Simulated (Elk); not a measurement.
# BaFeO3: moments or none

Aim: find out whether BaFeO3 carries moments when they start parallel, and what they gain.

Program: Elk 11.2.3 (patched build). Level of theory: PBE; all-electron APW+lo, Dirac cores, scalar-relativistic bands. Results are calculated unless marked as measured.

Report form: the programs' logs are mostly left out.

The database entry behind the starting cell differs from later determinations by our own check (an axis about 1.3 % long against later determinations), so it need not match the best structure at ambient conditions.

### 1. The starting structure

Symmetry: Pm-3m, No. 221, cubic system. The conventional cell has a = 4.020 Å, b = 4.020 Å, c = 4.020 Å, α = 90.00°, β = 90.00°, γ = 90.00°. Nearest to Ba lie 12 O at 2.84 Å. Fe has 6 O at 2.01 Å nearest. O has 2 Fe at 2.01 Å and 4 Ba at 2.84 Å nearest. Farther neighbours and most contacts between anions are not listed.

### 2. Order 1, typed as ferro +

Parallel moments need no larger cell; this start tests for a ferromagnetic state only.

Moments are seeded by fields in the spheres (the last three columns under atoms), set against the wanted direction and reduced each loop.

File elk.in:

```
tasks
  0
  33
  73

xctype
  20

reducebf
  0.6

epsengy
  1e-05

maxscl
  100

rgkmax
  7.0

nempty
  12

swidth
  0.003

lmaxi
  3

spinpol
  .true.

sppath
  './'

avec
  7.59669902100 0.00000000000 0.00000000000
  0.00000000000 7.59669902100 0.00000000000
  0.00000000000 0.00000000000 7.59669902100

atoms
  3
  'Ba.in'
  1
  0.0000000000 0.0000000000 0.0000000000   0.000000 0.000000 0.000000
  'Fe.in'
  1
  0.5000000000 0.5000000000 0.5000000000   0.000000 0.000000 -0.300000
  'O.in'
  3
  0.5000000000 0.5000000000 0.0000000000   0.000000 0.000000 0.000000
  0.0000000000 0.5000000000 0.5000000000   0.000000 0.000000 0.000000
  0.5000000000 0.0000000000 0.5000000000   0.000000 0.000000 0.000000

ngridk
  6 6 6

plot3d
  0 0 0
  1 0 0
  0 1 0
  0 0 1
  21 21 21
```

On the command line:

```
> OMP_NUM_THREADS=4 elk
```

Wall time 3.5 min (4 threads of Arm Neoverse N1, shared host); peak memory 0.5 GiB.

Spin moment in the muffin-tin sphere by atom:

```
atom  spin moment in the muffin-tin sphere (μB)
 Ba1                                       0.02
 Fe2                                       3.16
  O3                                       0.17
  O4                                       0.17
  O5                                       0.17
```

Read from the output:

```
density of states at the Fermi level : 1.269 states/eV/cell
moment between the spheres           : 0.1574 μB
magnetization                        : 3.851 μB
final state                          : ferromagnetic
```

After 21 cycles the largest moment stands at 3.16 μB.

### 3. Run 2 (no spin polarisation)

This run holds no moments, which gives a state to set the others against.

elk.in, as its differences from that of step 2:

```diff
@@ -2,4 +2,2 @@
   0
-  33
-  73
 
@@ -7,5 +5,2 @@
   20
-
-reducebf
-  0.6
 
@@ -29,5 +24,2 @@
 
-spinpol
-  .true.
-
 sppath
@@ -47,3 +39,3 @@
   1
-  0.5000000000 0.5000000000 0.5000000000   0.000000 0.000000 -0.300000
+  0.5000000000 0.5000000000 0.5000000000   0.000000 0.000000 0.000000
   'O.in'
@@ -56,8 +48 @@
   6 6 6
-
-plot3d
-  0 0 0
-  1 0 0
-  0 1 0
-  0 0 1
-  21 21 21
```

On the command line:

```
> OMP_NUM_THREADS=4 elk
```

Run time: 26 s. Hardware: 4 threads; peak memory 0.18 GiB.

Read from the output:

```
density of states at the Fermi level : 9.909 states/eV/cell
final state                          : non-magnetic (no spin polarisation)
```

It lies 1099 meV a seeded atom over the first start.

### 4. An attempt with other settings

A slip in the input shows what the program catches and what it lets pass.

elk.in, as its differences from that of step 2:

```diff
@@ -2,4 +2,2 @@
   0
-  33
-  73
 
@@ -15,3 +13,3 @@
 maxscl
-  100
+  60
 
@@ -31,2 +29,8 @@
   .true.
+
+mixtype
+  0
+
+beta0
+  0.8
 
@@ -56,8 +60 @@
   6 6 6
-
-plot3d
-  0 0 0
-  1 0 0
-  0 1 0
-  0 0 1
-  21 21 21
```

On the command line:

```
> OMP_NUM_THREADS=4 elk
```

Run time: 5 min. Hardware: 4 threads; peak memory 0.48 GiB.

The run was cut off at its time limit.

The fault put into the input: linear mixing far too strong.

After 31 loops the RMS change of the potential stands at 5e+00 Ha, and it does not fall steadily.

Taking so much of each cycle's output makes the cycles overshoot; a small step or a mixer with history is the cure.

### 5. Energies of the orders

These are free energies at a smearing of 0.0816 eV, so its entropy term is in the differences. They are divided by the number of seeded atoms, so that cells of unlike size compare.

Orders:

```
               start    final state  typed order kept  energy over the lowest (meV a seeded atom)  largest sphere moment (μB)  net moment (μB a primitive cell)  DOS at the Fermi level (states/eV a primitive cell)  mesh matched  CPU time (s)
             ferro +  ferromagnetic               yes                                           0                       3.163                             3.851                                                1.269           yes         820.4
no spin polarisation   non-magnetic                 -                                        1099                           0                                 0                                                9.909           yes         88.81
```

### 6. Spin–orbit coupling

Orbital moments arise only with spin–orbit coupling, and measured moments hold them.

The run goes on from the saved lowest state, with the moments along the z axis of the cell.

elk.in, as its differences from that of step 4:

```diff
@@ -1,3 +1,4 @@
 tasks
-  0
+  1
+  15
 
@@ -13,3 +14,3 @@
 maxscl
-  60
+  100
 
@@ -30,7 +31,7 @@
 
-mixtype
-  0
+spinorb
+  .true.
 
-beta0
-  0.8
+cmagz
+  .true.
 
@@ -51,3 +52,3 @@
   1
-  0.5000000000 0.5000000000 0.5000000000   0.000000 0.000000 -0.300000
+  0.5000000000 0.5000000000 0.5000000000   0.000000 0.000000 -0.000300
   'O.in'
```

On the command line:

```
> OMP_NUM_THREADS=4 elk
```

Wall time 8.1 min (4 threads); peak memory 0.53 GiB.

Spin moment in the muffin-tin sphere by atom:

| atom | spin moment in the muffin-tin sphere (μB) |
| --- | --- |
| Ba1 | 0.02 |
| Fe2 | 3.16 |
| O3 | 0.17 |
| O4 | 0.17 |
| O5 | 0.17 |

Read from the output:

- density of states at the Fermi level: 1.273 states/eV/cell
- moment between the spheres: 0.1572 μB
- magnetization: 3.846 μB
- final state: ferromagnetic

Orbital moment <L> in the sphere by atom:

| atom | x (μB) | y (μB) | z (μB) | size |
| --- | --- | --- | --- | --- |
| Ba1 | 0.0000 | 0.0000 | 0.0012 | 0.0012 |
| Fe2 | 0.0000 | 0.0000 | 0.0221 | 0.0221 |
| O3 | 0.0000 | 0.0000 | -0.0014 | 0.0014 |
| O4 | 0.0000 | 0.0000 | 0.0044 | 0.0044 |
| O5 | 0.0000 | 0.0000 | 0.0044 | 0.0044 |

### 7. What came out

```
lower run                                                            : with moments
largest site moment                                                  : 3.16 μB
energy gained by spin polarisation                                   : 1099 meV a seeded atom
with spin–orbit coupling: largest spin moment and its orbital moment : 3.16 and 0.0221 μB
```

The crystal holds moments, up to 3.16 μB, and gains 1099 meV a seeded atom by them. The orbital moment is almost quenched. No antiferromagnetic order was tried, so the session says nothing on how the moments order. With a GGA and lmaxo under 10 this build's totals carry angular errors that reach some ten meV an atom in oxides, so smaller differences are in doubt.

[Logs and program files are shortened in this print: banners, set-up blocks, solver, clock and traceback lines can be left out without a mark of their own.]

[Logs are printed without paths, hosts, clocks, repeated set-up lines and the standing remarks that a program may print on its own settings, such as how far it seeks lower states.]

[Hosts, paths, dates, database ids (printed as entryN), source tags and the programs' standing remarks are cut or masked in the printed files.]

[Where a cell is said to come from a database of computed structures, the database is the Materials Project.]
